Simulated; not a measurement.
# The gap of Zr3N4 (R-3m): a ladder of methods and an error budget

Aim: a best estimate of the quasiparticle gap of Zr3N4 (R-3m), with each correction and its cost laid out.

Calculated with an electronic-structure code; density functionals, hybrids, G0W0, plane waves, PAW.

Report form: the programs' logs are mostly left out.

In doubt: masses and optical values from hybrid runs of this build are listed as unsure (step 11), which bears on the screening that GW takes from such a start.

### Step 1. Set-up

The structure is trigonal, space group R-3m (No. 166). The conventional cell has a = 3.435 Å, b = 3.435 Å, c = 25.352 Å, α = 90.00°, β = 90.00°, γ = 120.00°. Nearest to Zr lie 7 N at 2.05 to 2.60 Å. Nearest to Zr lie 6 N at 2.29 Å. Nearest to N lie 6 Zr at 2.29 to 2.60 Å. Nearest to N lie 4 Zr at 2.05 to 2.28 Å. Farther neighbours and most contacts between anions are not listed.

Structure file:

```cif
data_structure
_symmetry_space_group_name_H-M 'P 1'
_symmetry_Int_Tables_number 1
_cell_length_a 8.6803
_cell_length_b 8.6803
_cell_length_c 8.6803
_cell_angle_alpha 22.827
_cell_angle_beta 22.827
_cell_angle_gamma 22.827
_cell_volume 86.38
loop_
_atom_site_label
_atom_site_type_symbol
_atom_site_fract_x
_atom_site_fract_y
_atom_site_fract_z
_atom_site_occupancy
Zr1 Zr 0.22195 0.22195 0.22195 1
Zr2 Zr 0.77805 0.77805 0.77805 1
Zr3 Zr 0.00000 0.00000 0.00000 1
N4 N 0.62178 0.62178 0.62178 1
N5 N 0.86794 0.86794 0.86794 1
N6 N 0.13206 0.13206 0.13206 1
N7 N 0.37822 0.37822 0.37822 1
```

The cell and positions are those that the Materials Project relaxed with its own functionals (PBE, PBE+U or r2SCAN), kept fixed.

### Step 2. LDA bands

Levels along a band path, at the cheap level, show where the edges lie and whether the meshes to come will hold them.

This step: DFT, LDA, plane waves, PAW; PAW set soft_1.

input.yaml reads:

```yaml
crystal:
  lattice:
    - [1.7177219876, 0.9917272519, 8.4506936434]
    - [-1.7177219876, 0.9917272519, 8.4506936434]
    - [0.0, -1.9834545038, 8.4506936434]
  atoms:
    - { symbol: Zr, position: [0.22195289, 0.22195289, 0.22195289] }
    - { symbol: Zr, position: [0.77804711, 0.77804711, 0.77804711] }
    - { symbol: Zr, position: [0.0, 0.0, 0.0] }
    - { symbol: "N", position: [0.62178125, 0.62178125, 0.62178125] }
    - { symbol: "N", position: [0.86793999, 0.86793999, 0.86793999] }
    - { symbol: "N", position: [0.13206001, 0.13206001, 0.13206001] }
    - { symbol: "N", position: [0.37821875, 0.37821875, 0.37821875] }
kpoints:
  mp_grid: { grid: [8, 8, 8] }
  band_path:
    path:
      - [[0.0, 0.0, 0.0], [0.5, 0.5, 0.5], [0.82415194, 0.17584806, 0.5]]
      - [[0.5, -0.17584806, 0.17584806], [0.5, 0.0, 0.0], [0.0, 0.0, 0.0], [0.33792403, -0.33792403, 0.0]]
      - [[0.66207597, 0.0, 0.33792403], [0.5, 0.0, 0.5], [0.0, 0.0, 0.0]]
    npoints: 10
hamiltonian:
  xc: lda
  pseudopotentials: { kind: paw, paw: { folder: soft_1 }, xc_functional: pbe }
scf:
  occupations: { method: fermi_dirac, width: 0.02 }
  n_extra_bands: 6
output:
  eigenvalues: true
  write_density: true
  write_potential: true
  elf: true
  volumetric_format: npy
```

On the command line:

```
dft run input.yaml --threads 4 --pin off --max-ram 138240MiB --backend cuda --events-out ev --progress --plain --runs-dir out --devices 1 --max-vram 26GiB
```

The job ended after 9.7 s (1 × NVIDIA H100 80GB HBM3 (shared by 3 runs) with 4 threads of AMD EPYC 7R13 (Zen 3), shared host; peak memory 0.93 GiB; 4.3 s of CPU time).

Numbers from this step:

| Item | Value |
| --- | --- |
| filled bands | 28 |
| gap | 1.038 eV |
| valence top at | Γ |
| conduction bottom at | F |
| least direct gap | 1.100 eV |

The gap is indirect, with the least direct gap 0.06 eV higher.

Electronic bands along the path, in eV, zero at the top of the highest nominally filled band:

```csv
point,band 25,band 26,band 27,band 28,band 29,band 30,band 31,band 32
Γ,-2.66,-1.14,-1.14,0.00,1.10,1.10,1.74,2.94
halfway,-2.12,-1.11,-1.11,-0.29,1.21,1.21,1.85,2.63
T,-1.58,-1.08,-1.08,-0.71,1.34,1.34,1.97,2.33
halfway,-2.63,-2.33,-1.28,-1.05,1.92,2.08,2.83,2.97
H2,-2.57,-2.12,-1.65,-1.20,1.37,1.78,2.00,3.22
jump to H0,-2.57,-2.12,-1.65,-1.20,1.37,1.78,2.00,3.22
halfway,-2.35,-2.01,-1.28,-1.27,1.52,1.94,2.65,3.03
L,-2.10,-1.94,-1.48,-1.18,1.23,2.94,3.04,3.23
halfway,-2.70,-1.86,-1.50,-1.06,1.19,2.24,2.71,2.84
Γ,-2.66,-1.14,-1.14,0.00,1.10,1.10,1.74,2.94
halfway,-2.68,-2.43,-1.56,-1.23,1.77,2.05,2.55,3.27
S0,-2.52,-2.15,-1.62,-1.20,1.36,1.83,1.94,3.24
jump to S2,-2.52,-2.15,-1.62,-1.20,1.36,1.83,1.94,3.24
halfway,-2.51,-1.78,-1.46,-1.30,1.38,2.33,2.57,3.09
F,-2.05,-1.54,-1.39,-1.16,1.04,3.13,3.21,3.32
halfway,-2.92,-1.95,-1.53,-1.20,1.33,2.53,2.75,2.76
Γ,-2.66,-1.14,-1.14,0.00,1.10,1.10,1.74,2.94
```

Valence density in the ac plane of the conventional cell at fractional y = 0.000, with atoms of Zr and N within 0.2 Å of it. It is the smooth field of the valence electrons, not physical close to the nuclei.

Ten even steps from '_' (0.0 e/Å³) to '@' (3.9 e/Å³), each cell a mean:
```
**++--..____________..::==**
____________________________
==--::..______..______..::==
++++--..______________..--++
++==::..______________..--==
@@%%**::..__________..==##@@
____________________________
____________....____________
++==::..______________..--==
====::..______________..--==
____________......__________
____________________________
____________....____________
____________......__________
**++--..______________..==++
----....______________..::--
____________....____________
....______________________..
@@@@##--..__________..==%%@@
--::..________________..::--
##**--..____________..::==**
::::..________________....::
____________________________
####++::____________..--**##
```
Columns run along a (3.4 Å), rows up along c (25.4 Å), edges of the conventional cell, whose origin can differ from the input's. Atoms in or near the plane, at fractional coordinates: Zr at (0.00, 0.22), Zr at (0.00, 0.78), Zr at (0.00, 0.00), N at (0.00, 0.62), N at (0.00, 0.87), N at (0.00, 0.13), N at (0.00, 0.38).

Electrostatic potential energy in the ac plane of the conventional cell at fractional y = 0.000, with atoms of Zr and N within 0.2 Å of it. With pseudopotentials it is smooth inside the atoms' cores, unlike the true potential.

Ten even steps from '0' (-43 eV) to '9' (16 eV), each cell a mean:
```
22468999997532
99999999999999
56898877789876
34799999999864
44578999998654
00247999986310
88899999999988
99999887889999
45799888889865
45799999999975
99998877789999
99999999999999
99999988999999
99999877889999
34799999999853
67899887889976
99999888889999
77889999999877
00147999986300
55789999999765
23689988999853
77899877789987
99999999999999
11258999987421
```
Columns run along a (3.4 Å; values clipped at the 3rd and 97th percentile), rows up along c (25.4 Å), edges of the conventional cell, whose origin can differ from the input's. Atoms in or near the plane, at fractional coordinates: Zr at (0.00, 0.22), Zr at (0.00, 0.78), Zr at (0.00, 0.00), N at (0.00, 0.62), N at (0.00, 0.87), N at (0.00, 0.13), N at (0.00, 0.38).

### Step 3. LDA+SOC

Spin-orbit coupling can split or shift the edges; a non-collinear run measures by how much.

This step: DFT, LDA with spin-orbit coupling, plane waves, PAW; PAW set soft_1.

input.yaml, the sections that differ from step 2:

```yaml
kpoints:
  mp_grid: { grid: [8, 8, 8] }
  band_path:
    path:
      - [0.0, 0.0, 0.0]
      - [0.5, 0.5, 0.5]
      - [0.82415194, 0.17584806, 0.5]
      - [0.5, -0.17584806, 0.17584806]
      - [0.5, 0.0, 0.0]
      - [0.33792403, -0.33792403, 0.0]
      - [0.66207597, 0.0, 0.33792403]
      - [0.5, 0.0, 0.5]
    npoints: 1
hamiltonian:
  xc: lda
  pseudopotentials: { kind: paw_fr, paw: { folder: soft_1 }, xc_functional: pbe }
scf:
  occupations: { method: fermi_dirac, width: 0.02 }
  n_extra_bands: 12
magnetization:
  noncollinear: true
  spin_orbit: true
# crystal, output: as in step 2
```

Run time: 16 s. Hardware: 1 × NVIDIA H100 80GB HBM3 (shared by 3 runs) with 4 threads; peak memory 1.2 GiB; 26 s of CPU time.

This step gave:

```
gap                  : 1.039 eV
valence top at       : Γ
conduction bottom at : F
least direct gap     : 1.091 eV
```

The gap is that of LDA.

### Step 4. HSE06

HSE06 mixes in a quarter of exact exchange at short range. Exchange couples all pairs of k points, which makes a full band path dear, so levels are read on the mesh and at chosen points.

This step: DFT, HSE06, plane waves, PAW; PAW set soft_1.

Changes to input.yaml since step 3:

```diff
@@ -14,3 +14,3 @@
 kpoints:
-  mp_grid: { grid: [8, 8, 8] }
+  mp_grid: { grid: [6, 6, 6] }
   band_path:
@@ -27,15 +27,8 @@
 hamiltonian:
-  xc: lda
-  pseudopotentials: { kind: paw_fr, paw: { folder: soft_1 }, xc_functional: pbe }
+  xc: hse06
+  pseudopotentials: { kind: paw, paw: { folder: soft_1 } }
 scf:
-  occupations: { method: fermi_dirac, width: 0.02 }
-  n_extra_bands: 12
-magnetization:
-  noncollinear: true
-  spin_orbit: true
+  occupations: { method: fixed }
+  n_extra_bands: 6
 output:
   eigenvalues: true
-  write_density: true
-  write_potential: true
-  elf: true
-  volumetric_format: npy
```

Elapsed: 32 s, on 1 × NVIDIA H100 80GB HBM3 (shared by 3 runs) with 4 threads; peak memory 2.1 GiB.

This step gave:

```yaml
gap: 1.924 eV
valence_top_at: Γ
conduction_bottom_at: F
least_direct_gap: 2.077 eV
```

The gap stands +0.89 eV against LDA.

### Step 5. PBE0

PBE0 keeps its quarter of exact exchange at all distances, which suits crystals with ε∞ near 4 best.

This step: DFT, PBE0, plane waves, PAW; PAW set soft_1.

Changes to input.yaml since step 4:

```diff
@@ -27,3 +27,3 @@
 hamiltonian:
-  xc: hse06
+  xc: pbe0
   pseudopotentials: { kind: paw, paw: { folder: soft_1 } }
```

Run time: 33 s. Hardware: 1 × NVIDIA H100 80GB HBM3 (shared by 3 runs) with 4 threads; peak memory 2.1 GiB; 85 s of CPU time.

Numbers from this step:

| Item | Value |
| --- | --- |
| gap | 2.616 eV |
| valence top at | Γ |
| conduction bottom at | F |
| least direct gap | 2.763 eV |

The gap stands +1.58 eV against LDA.

### Step 6. Dielectric tensor

The response to a uniform field gives ε∞, a yardstick for the screening that GW builds on its mesh.

This step: dielectric response by perturbation theory, LDA, plane waves, PAW; PAW set soft_1.

input.yaml reads:

```yaml
crystal:
  lattice:
    - [1.7177219876, 0.9917272519, 8.4506936434]
    - [-1.7177219876, 0.9917272519, 8.4506936434]
    - [0.0, -1.9834545038, 8.4506936434]
  atoms:
    - { symbol: Zr, position: [0.22195289, 0.22195289, 0.22195289] }
    - { symbol: Zr, position: [0.77804711, 0.77804711, 0.77804711] }
    - { symbol: Zr, position: [0.0, 0.0, 0.0] }
    - { symbol: "N", position: [0.62178125, 0.62178125, 0.62178125] }
    - { symbol: "N", position: [0.86793999, 0.86793999, 0.86793999] }
    - { symbol: "N", position: [0.13206001, 0.13206001, 0.13206001] }
    - { symbol: "N", position: [0.37821875, 0.37821875, 0.37821875] }
kpoints:
  mp_grid: { grid: [8, 8, 8] }
hamiltonian:
  xc: lda
  pseudopotentials: { kind: paw, paw: { folder: soft_1 }, xc_functional: pbe }
scf:
  occupations: { method: fixed }
dielectric: {}
```

Run time: 68 s. Hardware: 1 × NVIDIA H100 80GB HBM3 (shared by 3 runs) with 4 threads; peak memory 2.8 GiB.

Numbers from this step:

| Item | Value |
| --- | --- |
| stated error of ε∞ | 0.048 |

One over ε∞ averages 0.09, well under the quarter of exact exchange in PBE0, which by this rule of thumb may open the gap too far.

High-frequency dielectric tensor:

```
11.72  0.00  0.00
 0.00 11.72  0.00
 0.00  0.00  9.77
```

### Step 7. G0W0, 6×6×6 mesh, 112 empty bands, screening to 69 eV, PAW set soft_1 files

Now the one-shot GW correction: screening in the RPA, then the self-energy of the levels asked for. This step takes PAW set soft_1 files.

This step: G0W0 on LDA, plane waves, PAW; PAW set soft_1.

Changes to input.yaml since step 6:

```diff
@@ -14,3 +14,3 @@
 kpoints:
-  mp_grid: { grid: [8, 8, 8] }
+  mp_grid: { grid: [6, 6, 6] }
 hamiltonian:
@@ -20,2 +20,7 @@
   occupations: { method: fixed }
-dielectric: {}
+gw:
+  n_empty_bands: 112
+  ecut_chi: 69
+  qp_bands: [v2, c2]
+  qp_kpoints: band_edges
+  screening: { model: contour_deformation }
```

The job ended after 40 s (1 × NVIDIA H100 80GB HBM3 (shared by 3 runs) with 4 threads; peak memory 1.3 GiB).

Numbers from this step:

| Item | Value |
| --- | --- |
| bands summed | 140 |
| RPA ε∞ on this mesh (eigenvalues) | 9.706, 12.01, 12.01 |
| plane waves in the screening matrix | 113 |
| G0W0 gap on the mesh | 1.465 eV |
| k of the valence top | 0, 0, 0 |
| k of the conduction bottom | 0, -0.5, -0.5 |
| starting gap on the mesh | 1.038 eV |
| least direct G0W0 gap on the computed points | 1.623 eV |

The gap on the mesh goes from 1.04 eV to 1.47 eV, a correction of +0.43 eV. Between the two edge states, bare exchange in place of the xc potential would open the gap by 7.33 eV, and correlation takes back 6.90 eV.

### Step 8. G0W0, 6×6×6 mesh, 317 empty bands, screening to 138 eV, PAW set soft_1 files

Bands and screening cutoff are moved together, since each hides the error of the other.

Changes to input.yaml since step 7:

```diff
@@ -21,4 +21,4 @@
 gw:
-  n_empty_bands: 112
-  ecut_chi: 69
+  n_empty_bands: 317
+  ecut_chi: 138
   qp_bands: [v2, c2]
```

Wall time 1.7 min (1 × NVIDIA H100 80GB HBM3 (shared by 3 runs) with 4 threads); peak memory 2 GiB.

Numbers from this step:

```
bands summed                                 : 345
RPA ε∞ on this mesh (eigenvalues)            : 9.506, 11.79, 11.79
plane waves in the screening matrix          : 329
G0W0 gap on the mesh                         : 1.635 eV
k of the valence top                         : 0, 0, 0
k of the conduction bottom                   : 0, -0.5, -0.5
starting gap on the mesh                     : 1.038 eV
least direct G0W0 gap on the computed points : 1.820 eV
```

Against the run with 6×6×6 mesh, 112 empty bands, screening to 69 eV, PAW set soft_1 files, the gap moves by +0.17 eV.

### Step 9. G0W0, 6×6×6 mesh, 684 empty bands, screening to 230 eV, PAW set soft_1 files

Changes to input.yaml since step 8:

```diff
@@ -21,4 +21,4 @@
 gw:
-  n_empty_bands: 317
-  ecut_chi: 138
+  n_empty_bands: 684
+  ecut_chi: 230.0
   qp_bands: [v2, c2]
```

Elapsed: 5.4 min, on 1 × NVIDIA H100 80GB HBM3 (shared by 3 runs) with 4 threads; peak memory 4.1 GiB; 10 min of CPU time.

Numbers from this step:

| Property | Result |
| --- | --- |
| bands summed | 712 |
| RPA ε∞ on this mesh (eigenvalues) | 9.492, 11.78, 11.78 |
| plane waves in the screening matrix | 699 |
| q-points in the mesh | 216 |
| G0W0 gap on the mesh | 1.725 eV |
| k of the valence top | 0, 0, 0 |
| k of the conduction bottom | 0, -0.5, -0.5 |
| starting gap on the mesh | 1.038 eV |
| Z at the valence top | 0.7436 |
| Z at the conduction bottom | 0.7717 |
| least direct G0W0 gap on the computed points | 1.931 eV |

Against the run with 6×6×6 mesh, 317 empty bands, screening to 138 eV, PAW set soft_1 files, the gap moves by +0.09 eV.

Limits: finite bands, cutoff and mesh; no spin-orbit coupling. v1 is the top filled band, c1 the lowest empty one. Levels before and after the correction, in eV, zero at the valence-band top of each column:

```csv
,conduction bottom,valence top
Kohn-Sham,1.04,0.00
G0W0,1.73,0.00
```

```csv
,level,occupation,energy (eV)
Kohn-Sham,Γ v2,2,-1.141
Kohn-Sham,Γ v1,2,0.000
Kohn-Sham,Γ c1-c2,0,1.099
Kohn-Sham,(0 -0.5 -0.5) v2,2,-1.393
Kohn-Sham,(0 -0.5 -0.5) v1,2,-1.165
Kohn-Sham,(0 -0.5 -0.5) c1,0,1.038
Kohn-Sham,(0 -0.5 -0.5) c2,0,3.126
G0W0,Γ v2,2,-1.220
G0W0,Γ v1,2,0.000
G0W0,Γ c1-c2,0,1.931
G0W0,(0 -0.5 -0.5) v2,2,-1.480
G0W0,(0 -0.5 -0.5) v1,2,-1.180
G0W0,(0 -0.5 -0.5) c1,0,1.725
G0W0,(0 -0.5 -0.5) c2,0,4.071
```

How the two edges are built up, in eV (the quasiparticle level is the starting level plus Σx plus Σc less Vxc):

```csv
run,edge,start,Σx,Σc,Vxc,Z,QP
140 bands,valence top,13.96,-20.55,2.74,-18.38,0.76,14.52
140 bands,conduction bottom,15.00,-11.06,-4.16,-16.21,0.78,15.99
345 bands,valence top,13.96,-20.55,2.24,-18.38,0.75,14.03
345 bands,conduction bottom,15.00,-11.06,-4.49,-16.21,0.77,15.66
712 bands,valence top,13.96,-20.55,2.00,-18.38,0.74,13.78
712 bands,conduction bottom,15.00,-11.06,-4.64,-16.21,0.77,15.50
```

### Step 10. G0W0@LDA, 4×4×4 mesh, 317 empty bands, screening to 138 eV, PAW set soft_1 files

Only the mesh changes. It samples the long-range screening, which converges on its own terms. Bands and cutoff differ from the step before, so it is read against an earlier run that matches them.

Changes to input.yaml since step 9:

```diff
@@ -14,3 +14,3 @@
 kpoints:
-  mp_grid: { grid: [6, 6, 6] }
+  mp_grid: { grid: [4, 4, 4] }
 hamiltonian:
@@ -21,4 +21,4 @@
 gw:
-  n_empty_bands: 684
-  ecut_chi: 230.0
+  n_empty_bands: 317
+  ecut_chi: 138
   qp_bands: [v2, c2]
```

Run time: 25 s. Hardware: 1 × NVIDIA H100 80GB HBM3 (shared by 3 runs) with 4 threads; peak memory 1.4 GiB; 34 s of CPU time.

Numbers from this step:

* bands summed: 345
* RPA ε∞ on this mesh (eigenvalues): 9.503, 13.41, 13.41
* plane waves in the screening matrix: 329
* G0W0 gap on the mesh: 1.606 eV
* k of the valence top: 0, 0, 0
* k of the conduction bottom: 0, -0.5, -0.5
* starting gap on the mesh: 1.029 eV
* least direct G0W0 gap on the computed points: 1.792 eV

Against the run with 6×6×6 mesh, 317 empty bands, screening to 138 eV, PAW set soft_1 files, the gap moves by −0.03 eV.

### Step 11. G0W0@HSE06, 6×6×6 mesh, 317 empty bands, screening to 138 eV, PAW set soft_1 files

The same correction from a different start measures what one shot leaves open.

This step: G0W0 on HSE06, plane waves, PAW; PAW set soft_1.

Changes to input.yaml since step 10:

```diff
@@ -14,6 +14,6 @@
 kpoints:
-  mp_grid: { grid: [4, 4, 4] }
+  mp_grid: { grid: [6, 6, 6] }
 hamiltonian:
-  xc: lda
-  pseudopotentials: { kind: paw, paw: { folder: soft_1 }, xc_functional: pbe }
+  xc: hse06
+  pseudopotentials: { kind: paw, paw: { folder: soft_1 } }
 scf:
```

Wall time 2.9 min (1 × NVIDIA H100 80GB HBM3 (shared by 3 runs) with 4 threads); peak memory 3.1 GiB.

Numbers from this step:

| Item | Value |
| --- | --- |
| bands summed | 345 |
| RPA ε∞ on this mesh (eigenvalues) | 6.856, 8.099, 8.099 |
| plane waves in the screening matrix | 329 |
| G0W0 gap on the mesh | 1.820 eV |
| k of the valence top | 0, 0, 0 |
| k of the conduction bottom | 0, -0.5, -0.5 |
| starting gap on the mesh | 1.924 eV |
| least direct G0W0 gap on the computed points | 1.988 eV |

Against the run with 6×6×6 mesh, 317 empty bands, screening to 138 eV, PAW set soft_1 files on LDA, the gap moves by +0.18 eV, while the start moved by +0.89 eV.

(Continued in part 2 of 2.)

[Paths, hosts, dates, memory and timing lines, banners, echoed tables and standing remarks are left out of the program output.]

[Logs are printed without paths, hosts, clocks, repeated set-up lines and the standing remarks that a program may print on its own settings, such as how far it seeks lower states.]

[Runs of the session that timed out or met a known fault of the program may be left out.]

[Cells called generated may have been cut or substituted from an entry of the Crystallography Open Database or the Materials Project.]

[Hosts, paths, dates, database ids (printed as entryN), source tags and the programs' standing remarks are cut or masked in the printed files.]
